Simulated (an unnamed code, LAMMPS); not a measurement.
# Glassy 75P2O5-12Na2O-12BaO (mol %) (141 atoms): a short ab initio trajectory

Aim: follow glassy 75P2O5-12Na2O-12BaO (mol %) (141 atoms) for a short time with forces from DFT, then look at structure and electrons in the last frame.

Program: the unnamed code. Level of theory: Kohn-Sham DFT, PBE, PAW (set soft_2), plane waves. Results are calculated unless marked as measured.

## Step 1: Starting point

The cell holds 141 atoms: 36 P, 6 Na, 3 Ba and 96 O. Cell: a = 12.547 Å, b = 12.547 Å, c = 12.547 Å, α = 90.0°, β = 90.0°, γ = 90.0°. 141 atoms (36 P, 6 Na, 3 Ba, 96 O) placed at random at 2.64 g/cm³, melted at 4000 K for 10 ps at fixed volume with the Morse and Coulomb pair potential with partial charges (Pedone, Malavasi, Menziani, Cormack and Segre, J. Phys. Chem. B 110, 11780 (2006)). Quenched from 4000 K to 300 K at 25 K/ps and fixed volume, held 10 ps at zero pressure, then minimised at fixed cell.

Before any run, some limits are plain. The quench rate of 25 K/ps is many orders above laboratory rates, so the cell is likely richer in defects and strain than a real sample. The network of bonds at the start is that of the classical potential that made the cell. Only the Γ point is sampled, in a cell whose shortest periodic width is 13 Å. The levels lack spin–orbit coupling, which is large for the heavy elements here.

## Step 2: Making the structure

A classical potential makes the cell.

This step: classical MD, Morse and Coulomb pair potential with partial charges (Pedone, Malavasi, Menziani, Cormack and Segre, J. Phys. Chem. B 110, 11780 (2006)) (LAMMPS 22 Jul 2025 - Update 4).

Contents of in.lmp:

```
# melt-quench of P36Na6Ba3O96
units metal
atom_style charge
boundary p p p
region box block 0 12.6303 0 12.6303 0 12.6303
create_box 4 box
mass 1 30.9738   # P
mass 2 22.9898   # Na
mass 3 137.3270   # Ba
mass 4 15.9990   # O
create_atoms 1 random 36 830665 NULL overlap 1.5 maxtry 2000
create_atoms 2 random 6 830672 NULL overlap 1.5 maxtry 2000
create_atoms 3 random 3 830679 NULL overlap 1.5 maxtry 2000
create_atoms 4 random 96 830686 NULL overlap 1.5 maxtry 2000
pair_style hybrid/overlay pedone 5.5 coul/long 8.0
pair_coeff * * coul/long
pair_coeff 1 4 pedone 0.831326 2.585833 1.800790 1   # P-O
pair_coeff 2 4 pedone 0.023363 1.763867 3.006315 5   # Na-O
pair_coeff 3 4 pedone 0.065011 1.547596 3.393410 5   # Ba-O
pair_coeff 4 4 pedone 0.042395 1.379316 3.618701 22   # O-O
set type 1 charge 3
set type 2 charge 0.6
set type 3 charge 1.2
set type 4 charge -1.2
kspace_style pppm 1.0e-4
neigh_modify delay 0 every 1 check yes
thermo_style custom step time temp pe press density
thermo_modify norm yes
timestep 0.002
thermo 100
min_style cg
minimize 1e-4 1e-4 200 2000
reset_timestep 0
velocity all create 4000 830666 mom yes dist gaussian
# [... 14 lines left out ...]
thermo 1666
fix md all npt temp 300 300 0.2 iso 0 0 2
run 5000 post no
unfix md
thermo 100
min_style cg
minimize 0 1e-3 2000 20000
write_dump all custom glass.dump id type xs ys zs modify sort id
```

The run is started by

```bash
> lmp -in in.lmp -log none -nocite
```

Numbers of over 12 decimals in the logs are rounded to 6 here.

What it wrote:

```text
LAMMPS (22 Jul 2025 - Update 4)
Created orthogonal box = (0 0 0) to (12.6303 12.6303 12.6303)
Created 36 atoms
Created 6 atoms
Created 3 atoms
Created 96 atoms
PPPM initialization ...
  G vector (1/distance) = 0.38931679
  grid = 15 15 15
  estimated relative force accuracy = 5.3869096e-05
   Step          Time           Temp          PotEng         Press         Density
         0   0              0             -1.6841961      595037.6       2.6380167
       100   0.2            0             -20.691037     -9223.5855      2.6380167
       106   0.212          0             -20.705326     -7885.6137      2.6380167
Minimization stats:
  Stopping criterion = energy tolerance
  Energy initial, next-to-last, final =
     -1.68419609215159  -20.7037570311895   -20.705325719879
  Force two-norm initial, final = 454.83195 4.8968592
  Iterations, force evaluations = 106 141
[... 12 lines left out ...]
[... 2 lines left out ...]
   Step          Time           Temp          PotEng         Press         Density
[... 12 lines left out ...]
   Step          Time           Temp          PotEng         Press         Density
[... 3 lines left out ...]
     84966   169.932        280.23046     -20.921653      2121.3692      2.7044248
     85000   170            322.26707     -20.926521     -207.93507      2.6906636
   Step          Time           Temp          PotEng         Press         Density
     85000   170            322.26707     -20.926521     -208.291        2.6906636
     85023   170.046        322.26707     -20.956476     -2357.9992      2.6906636
Minimization stats:
  Stopping criterion = linesearch alpha is zero
  Energy initial, next-to-last, final =
     -20.9265211069808  -20.9564763163688  -20.9564763163688
  Force two-norm initial, final = 20.205793 0.80747648
  Iterations, force evaluations = 23 79
```

## Step 3: Dynamics started at 600 K

Without a thermostat the total energy must stay constant, which tests forces and time step. The time step is 1.0 fs.

Contents of input.yaml:

```yaml
crystal:
  lattice:
    - [12.54738, 0.0, 0.0]
    - [0.0, 12.54738, 0.0]
    - [0.0, 0.0, 12.54738]
  atoms:
    - { symbol: P, position: [0.79509, 0.61951, 0.38747] }
    - { symbol: P, position: [0.24724, 0.8989, 0.86509] }
    - { symbol: P, position: [0.97644, 0.36725, 0.12091] }
    - { symbol: P, position: [0.29545, 0.44136, 0.91211] }
    - { symbol: P, position: [0.48514, 0.5427, 0.50217] }
    - { symbol: P, position: [0.96146, 0.5236, 0.93972] }
    - { symbol: P, position: [0.15795, 0.91799, 0.09604] }
    - { symbol: P, position: [0.02124, 0.8322, 0.55083] }
    - { symbol: P, position: [0.35944, 0.71778, 0.62047] }
    - { symbol: P, position: [0.06369, 0.71464, 0.19371] }
    - { symbol: P, position: [0.63638, 0.5795, 0.20118] }
    - { symbol: P, position: [0.5336, 0.14296, 0.77653] }
    - { symbol: P, position: [0.76521, 0.27461, 0.03086] }
    - { symbol: P, position: [0.48165, 0.81271, 0.84101] }
    - { symbol: P, position: [0.49615, 0.5702, 0.88413] }
    - { symbol: P, position: [0.8438, 0.13783, 0.37322] }
    - { symbol: P, position: [0.30464, 0.3771, 0.48771] }
    - { symbol: P, position: [0.69943, 0.5571, 0.61004] }
    - { symbol: P, position: [0.01597, 0.27016, 0.4845] }
    - { symbol: P, position: [0.16814, 0.11629, 0.78702] }
    - { symbol: P, position: [0.25364, 0.90229, 0.49449] }
    - { symbol: P, position: [0.68915, 0.78577, 0.70624] }
    - { symbol: P, position: [0.41944, 0.68243, 0.25362] }
    - { symbol: P, position: [0.64663, 0.27241, 0.39609] }
    - { symbol: P, position: [0.3746, 0.92368, 0.2189] }
    - { symbol: P, position: [0.55185, 0.93872, 0.04741] }
    - { symbol: P, position: [0.76733, 0.65945, 0.00404] }
    - { symbol: P, position: [0.8485, 0.88178, 0.37769] }
    - { symbol: P, position: [0.42696, 0.23648, 0.98125] }
    - { symbol: P, position: [0.56634, 0.33643, 0.17112] }
    - { symbol: P, position: [0.2563, 0.61398, 0.08094] }
    - { symbol: P, position: [0.34321, 0.24214, 0.67231] }
    [... 103 atom lines left out ...]
    - { symbol: O, position: [0.34979, 0.64038, 0.15949] }
    - { symbol: O, position: [0.52965, 0.53056, 0.39271] }
    - { symbol: O, position: [0.96089, 0.65706, 0.18018] }
    - { symbol: O, position: [0.35283, 0.1458, 0.99839] }
    - { symbol: O, position: [0.57863, 0.76746, 0.43231] }
    - { symbol: O, position: [0.4085, 0.80561, 0.24804] }
kpoints:
  mp_grid: { grid: [1, 1, 1] }
hamiltonian:
  xc: pbe
scf:
  occupations: { method: fixed }
output:
  forces: true
md:
  timestep: 1.0
  n_steps: 82
  ensemble: nve
  temperature: 600
  initial_velocities: maxwell_boltzmann
  seed: 8682
```

The run is started by

```bash
> dft run input.yaml --threads 4 --pin off --max-ram 8192MiB --backend cpu --events-out ev --progress --plain --runs-dir out
```

What it wrote:

```text
Warning: md: disabling space-group detection — thermal motion breaks the input geometry's symmetry, so no spatial operation reduces the k-mesh or symmetrises the density; time reversal is kept, so that k and −k are solved as one point where they differ and the mesh holds both, and exact exchange and, on two spinor components, a DFT+U term hold to it where the run has them: [...]
Engine: dft, aarch64-unknown-linux-gnu
Pseudopotentials: kind: paw
Pseudopotential: P, paw, valence charge 5, recommended cutoff 420 eV (normal), P.paw
Pseudopotential: Na, paw, valence charge 9, recommended cutoff 420 eV (normal), Na.paw
Pseudopotential: Ba, paw, valence charge 10, recommended cutoff 420 eV (normal), Ba.paw
Pseudopotential: O, paw, valence charge 6, recommended cutoff 420 eV (normal), O.paw
[... 5 lines on functional and potentials left out ...]
Crystal: 141 atoms, lattice volume = 1975.419 Å³
Basis set: ecut = 420 eV, 38497 PW (Γ), exchange–correlation on 180×180×180 points (8 copies of the dense FFT grid, shifted against one another)
Bands: 561, of which v1, the nominal top of the filled ones, is band 420 counted from 1 (419 counted from 0)
Symmetry: 1 space group operations
k-points: 1
[... 9 lines on functional and potentials left out ...]
Initial density: superposition of atomic densities (neutral atoms: chi_scale 0, normalization atom), corrected by the library's trained network
Initial wavefunctions: pseudopotential atomic-orbital guess
Functional: x = pbe(κ = 0.804, μ = 0.219515), c = pbe(β = 0.066725)
SCF iter   1: F=—  HF=-108477.236117 eV  |F-HF|=—  |Δ(HF+E_count)|=         —  Δρ=5.61e-3  dr2=9.19e-1  ethr=1.77e-3  ⟨swp⟩=7.0  Hψ=2051  notcnv=0  defer=139
preconditioner: auto → Resta (q_TF=auto, 2.366 Å⁻¹)  ε∞=3.0  [insulator: Δε(μ)=2.132 eV  Ē_g=17.118 eV  n_scr=460 (ndim 8)  ℏωp=24.0 eV  f_vac=0.190  ε∞_Penn≈3.0]
SCF iter   2: F=—  HF=-108477.024149 eV  |F-HF|=—  |Δ(HF+E_count)|=   2.12e-1  Δρ=3.00e-3  dr2=1.82e-1  ethr=1.09e-4  ⟨swp⟩=4.0  Hψ=924  notcnv=0  defer=139
SCF iter   3: F=—  HF=-108476.987173 eV  |F-HF|=—  |Δ(HF+E_count)|=   3.70e-2  Δρ=1.22e-3  dr2=5.73e-2  ethr=2.16e-5  ⟨swp⟩=3.0  Hψ=756  notcnv=0  defer=130
automatic band count: iteration 3 solves 552 bands in place of 561: the levels show a gap, and the empty bands left out lie too high to hold charge; the band table lists the bands solved (type scf.n_extra_bands for more)
SCF iter   4: F=—  HF=-108476.970504 eV  |F-HF|=—  |Δ(HF+E_count)|=   1.67e-2  Δρ=5.60e-4  dr2=6.27e-3  ethr=6.82e-6  ⟨swp⟩=4.0  Hψ=762  notcnv=0  defer=130
SCF iter   5: F=—  HF=-108476.969637 eV  |F-HF|=—  |Δ(HF+E_count)|=   8.67e-4  Δρ=2.82e-4  dr2=1.40e-3  ethr=7.47e-7  ⟨swp⟩=3.0  Hψ=1021  notcnv=0  defer=130
SCF iter   6: F=—  HF=-108476.969520 eV  |F-HF|=—  |Δ(HF+E_count)|=   1.17e-4  Δρ=9.07e-5  dr2=1.29e-4  ethr=1.67e-7  ⟨swp⟩=3.0  Hψ=894  notcnv=0  defer=130
SCF iter   7: F=—  HF=-108476.969546 eV  |F-HF|=—  |Δ(HF+E_count)|=   2.66e-5  Δρ=4.33e-5  dr2=3.06e-5  ethr=1.53e-8  ⟨swp⟩=3.0  Hψ=795  notcnv=0  defer=130
SCF iter   8: F=—  HF=-108476.974476 eV  |F-HF|=—  |Δ(HF+E_count)|=   4.93e-3  Δρ=1.27e-5  dr2=3.06e-6  ethr=3.64e-9  ⟨swp⟩=3.0  Hψ=991  notcnv=0  defer=130
SCF iter   9: F=—  HF=-108476.974478 eV  |F-HF|=—  |Δ(HF+E_count)|=   1.77e-6  Δρ=5.34e-6  dr2=5.08e-7  ethr=3.64e-10  ⟨swp⟩=3.0  Hψ=923  notcnv=0  defer=130
SCF iter  10: F=—  HF=-108476.974478 eV  |F-HF|=—  |Δ(HF+E_count)|=   1.06e-7  Δρ=2.82e-6  dr2=1.33e-7  ethr=1.19e-11  ⟨swp⟩=6.0  Hψ=2003  notcnv=0
SCF iter  11: F=-108476.974478 eV  HF=-108476.974478 eV  |F-HF|=7.22e-9  |Δ(HF+E_count)|=   5.69e-9  Δρ=6.65e-7  dr2=8.77e-9  ethr=1.19e-11  ⟨swp⟩=5.0  Hψ=1564  notcnv=0
SCF 1 converged in 11 iterations: F = -108476.974478 eV  dr2 = 8.77e-9
  greatest PAW one-centre occupation: 0.999 electrons in one spin orbital (limit 2), on the Na atom at site 36 (counted from 0), in its partial waves of l = 0
md step     0: t =     0.00 fs  T =   600.0 K  F+E_penalty+E_count = -108476.97447794 eV  E_kin = 10.857840 eV  conserved = -108466.11663803 eV  (11 SCF iters)
[... from here on, the SCF cycles and remarks between the steps are left out ...]
md step     1: t =     1.00 fs  T =   597.6 K  F+E_penalty+E_count = -108476.92974432 eV  E_kin = 10.814444 eV  conserved = -108466.11529997 eV  (9 SCF iters)
md step     2: t =     2.00 fs  T =   598.4 K  F+E_penalty+E_count = -108476.94339426 eV  E_kin = 10.829527 eV  conserved = -108466.11386756 eV  (9 SCF iters)
md step     3: t =     3.00 fs  T =   603.7 K  F+E_penalty+E_count = -108477.03821458 eV  E_kin = 10.925563 eV  conserved = -108466.11265140 eV  (9 SCF iters)
md step     4: t =     4.00 fs  T =   614.6 K  F+E_penalty+E_count = -108477.23389265 eV  E_kin = 11.122063 eV  conserved = -108466.11182941 eV  (9 SCF iters)
md step     5: t =     5.00 fs  T =   631.7 K  F+E_penalty+E_count = -108477.54383607 eV  E_kin = 11.432305 eV  conserved = -108466.11153114 eV  (5 SCF iters)
md step     6: t =     6.00 fs  T =   655.4 K  F+E_penalty+E_count = -108477.97269705 eV  E_kin = 11.860763 eV  conserved = -108466.11193416 eV  (4 SCF iters)
md step     7: t =     7.00 fs  T =   685.2 K  F+E_penalty+E_count = -108478.51339169 eV  E_kin = 12.400129 eV  conserved = -108466.11326233 eV  (4 SCF iters)
md step     8: t =     8.00 fs  T =   719.9 K  F+E_penalty+E_count = -108479.14380252 eV  E_kin = 13.028160 eV  conserved = -108466.11564211 eV  (4 SCF iters)
md step     9: t =     9.00 fs  T =   757.4 K  F+E_penalty+E_count = -108479.82513455 eV  E_kin = 13.706209 eV  conserved = -108466.11892603 eV  (4 SCF iters)
md step    10: t =    10.00 fs  T =   794.7 K  F+E_penalty+E_count = -108480.50434921 eV  E_kin = 14.381703 eV  conserved = -108466.12264621 eV  (9 SCF iters)
md step    11: t =    11.00 fs  T =   828.6 K  F+E_penalty+E_count = -108481.12150009 eV  E_kin = 14.995368 eV  conserved = -108466.12613250 eV  (4 SCF iters)
md step    12: t =    12.00 fs  T =   856.0 K  F+E_penalty+E_count = -108481.62007610 eV  E_kin = 15.491313 eV  conserved = -108466.12876262 eV  (4 SCF iters)
md step    13: t =    13.00 fs  T =   874.6 K  F+E_penalty+E_count = -108481.95668081 eV  E_kin = 15.826510 eV  conserved = -108466.13017038 eV  (4 SCF iters)
md step    14: t =    14.00 fs  T =   882.9 K  F+E_penalty+E_count = -108482.10679823 eV  E_kin = 15.976476 eV  conserved = -108466.13032222 eV  (4 SCF iters)
md step    15: t =    15.00 fs  T =   880.6 K  F+E_penalty+E_count = -108482.06555556 eV  E_kin = 15.936121 eV  conserved = -108466.12943426 eV  (4 SCF iters)
md step    16: t =    16.00 fs  T =   868.5 K  F+E_penalty+E_count = -108481.84477377 eV  E_kin = 15.716990 eV  conserved = -108466.12778421 eV  (4 SCF iters)
md step    17: t =    17.00 fs  T =   847.9 K  F+E_penalty+E_count = -108481.46873252 eV  E_kin = 15.343138 eV  conserved = -108466.12559492 eV  (4 SCF iters)
md step    18: t =    18.00 fs  T =   820.5 K  F+E_penalty+E_count = -108480.97046353 eV  E_kin = 14.847427 eV  conserved = -108466.12303698 eV  (4 SCF iters)
md step    19: t =    19.00 fs  T =   788.5 K  F+E_penalty+E_count = -108480.38869624 eV  E_kin = 14.268381 eV  conserved = -108466.12031524 eV  (4 SCF iters)
md step    20: t =    20.00 fs  T =   754.1 K  F+E_penalty+E_count = -108479.76432418 eV  E_kin = 13.646598 eV  conserved = -108466.11772616 eV  (9 SCF iters)
md step    21: t =    21.00 fs  T =   719.5 K  F+E_penalty+E_count = -108479.13566307 eV  E_kin = 13.020058 eV  conserved = -108466.11560483 eV  (4 SCF iters)
md step    22: t =    22.00 fs  T =   686.3 K  F+E_penalty+E_count = -108478.53338665 eV  E_kin = 12.419211 eV  conserved = -108466.11417519 eV  (4 SCF iters)
md step    23: t =    23.00 fs  T =   655.6 K  F+E_penalty+E_count = -108477.97720651 eV  E_kin = 11.863768 eV  conserved = -108466.11343886 eV  (4 SCF iters)
[...]
md step    75: t =    75.00 fs  T =   856.2 K  F+E_penalty+E_count = -108481.61717770 eV  E_kin = 15.494993 eV  conserved = -108466.12218467 eV  (4 SCF iters)
md step    76: t =    76.00 fs  T =   847.5 K  F+E_penalty+E_count = -108481.45802254 eV  E_kin = 15.337093 eV  conserved = -108466.12092921 eV  (4 SCF iters)
md step    77: t =    77.00 fs  T =   836.7 K  F+E_penalty+E_count = -108481.26020465 eV  E_kin = 15.140692 eV  conserved = -108466.11951259 eV  (4 SCF iters)
md step    78: t =    78.00 fs  T =   824.8 K  F+E_penalty+E_count = -108481.04461422 eV  E_kin = 14.926500 eV  conserved = -108466.11811385 eV  (4 SCF iters)
md step    79: t =    79.00 fs  T =   813.2 K  F+E_penalty+E_count = -108480.83211114 eV  E_kin = 14.715187 eV  conserved = -108466.11692366 eV  (4 SCF iters)
md step    80: t =    80.00 fs  T =   802.6 K  F+E_penalty+E_count = -108480.64048978 eV  E_kin = 14.524364 eV  conserved = -108466.11612540 eV  (9 SCF iters)
md step    81: t =    81.00 fs  T =   793.9 K  F+E_penalty+E_count = -108480.48165417 eV  E_kin = 14.365827 eV  conserved = -108466.11582709 eV  (4 SCF iters)
md step    82: t =    82.00 fs  T =   787.1 K  F+E_penalty+E_count = -108480.36005149 eV  E_kin = 14.244079 eV  conserved = -108466.11597243 eV  (9 SCF iters)
SCF converged after 9 iterations
Free energy (F): -108480.360051 eV
Harris-Foulkes:  -108480.360052 eV  (|F-HF|=1.86e-8)
Internal energy: -108480.360051 eV  (E = F + TS)
E sigma→0 (E₀):  -108480.360051 eV
Fermi energy:    3.247525 eV
--- Per-component energies (eV) ---
  E_band       = -5338.065486
  E_kinetic    = 20983.711678
  E_local      = -64737.978793  (includes V_loc(G=0)·N_el)
  E_nonlocal   = 6556.720152
  E_hartree    = 23972.813248
  E_xc         = -10089.441567
  E_vxc        = -12003.637390  (∫ρ·V_xc dr)
  E_paw        = -52952.311288  (= ΣΔE_a)
  E_vpaw       = -4082.736894  (= ΣTr[D̂ρ^β])
  E_aug_tail   = 0.238739  (compensation charges beyond the density's cutoff)
  E_ewald      = -32214.112221
  E_smearing   = -0.000000  (= −TS)
  E_closure    = 0.000000  (closes the sum)
  Σ components = -108480.360051   (vs F -108480.360051, Δ=0.00e0)
--- Forces (eV/Å), atoms counted from 1 ---
  atom   1  P     -1.05879355     0.14436592    -0.85159327
  atom   2  P     -1.48357892    -0.47968523    -0.81666593
  atom   3  P      2.22341131     2.57163846     1.46535732
  atom   4  P      0.59647091     1.34866988     0.00071479
  atom   5  P     -2.10487642    -1.79519666    -2.23309004
  atom   6  P      1.00996830     0.95956486     2.33368000
  atom   7  P      3.31495228    -2.20860150    -1.27268867
  atom   8  P      0.63878852     1.42393703     2.62452606
  atom   9  P     -0.67784529    -0.28296843    -2.07707234
  atom  10  P      1.73635466    -2.45778722    -1.82212733
  atom  11  P      0.17841678     2.75280484     0.63604704
  atom  12  P     -3.37226487    -0.50985529    -2.06723577
  atom  13  P     -0.00295420     0.08878107     0.39338825
  atom  14  P      0.56176546     1.31353638     1.92917883
[...]
atom 140  O      0.05633127    -2.81924999    -0.50513715
  atom 141  O      1.12093401    -0.60757101     1.90905246
  max |Σ_I F_I| component: 6.92e-5 eV/Å
--- MD trajectory: 82 steps, t = 0.0 → 82.0 fs ---
  final state: T = 787.1 K   F+E_penalty+E_count = -108480.36005149 eV   E_kin = 14.244079 eV
  conserved energy: peak-to-peak 2.265e-2 eV (1.607e-4 eV/atom) over 82.0 fs
```

The job ended after 27 min (4 threads of Arm Neoverse V2, shared host; peak memory 3.1 GiB).

The program notes that it switched symmetry off.

Rows from the run:

```
time (fs)  T (K)  potential (meV/atom)  conserved (meV/atom)
      0.0    600                   0.0                  0.00
      5.0    632                  -4.0                  0.04
     11.0    829                 -29.4                 -0.07
     16.0    869                 -34.5                 -0.08
     22.0    686                 -11.1                  0.02
     27.0    563                   4.8                  0.03
     33.0    547                   6.8                  0.06
     38.0    705                 -13.5                  0.00
     44.0    875                 -35.4                 -0.06
     49.0    871                 -34.8                 -0.02
     55.0    843                 -31.3                 -0.05
     60.0    788                 -24.1                 -0.01
     66.0    799                 -25.5                 -0.01
     71.0    856                 -32.8                 -0.04
     77.0    837                 -30.4                 -0.02
     82.0    787                 -24.0                  0.00
```

Mean square displacement from the first frame to the last: P 0.071 Å², Na 0.097 Å², Ba 0.061 Å², O 0.20 Å².

[end of part 1 of 3]

[Logs are printed without paths, hosts, clocks, repeated set-up lines and the standing remarks that a program may print on its own settings, such as how far it seeks lower states.]

[Hosts, paths, dates, database ids (printed as entryN), source tags and the programs' standing remarks are cut or masked in the printed files.]
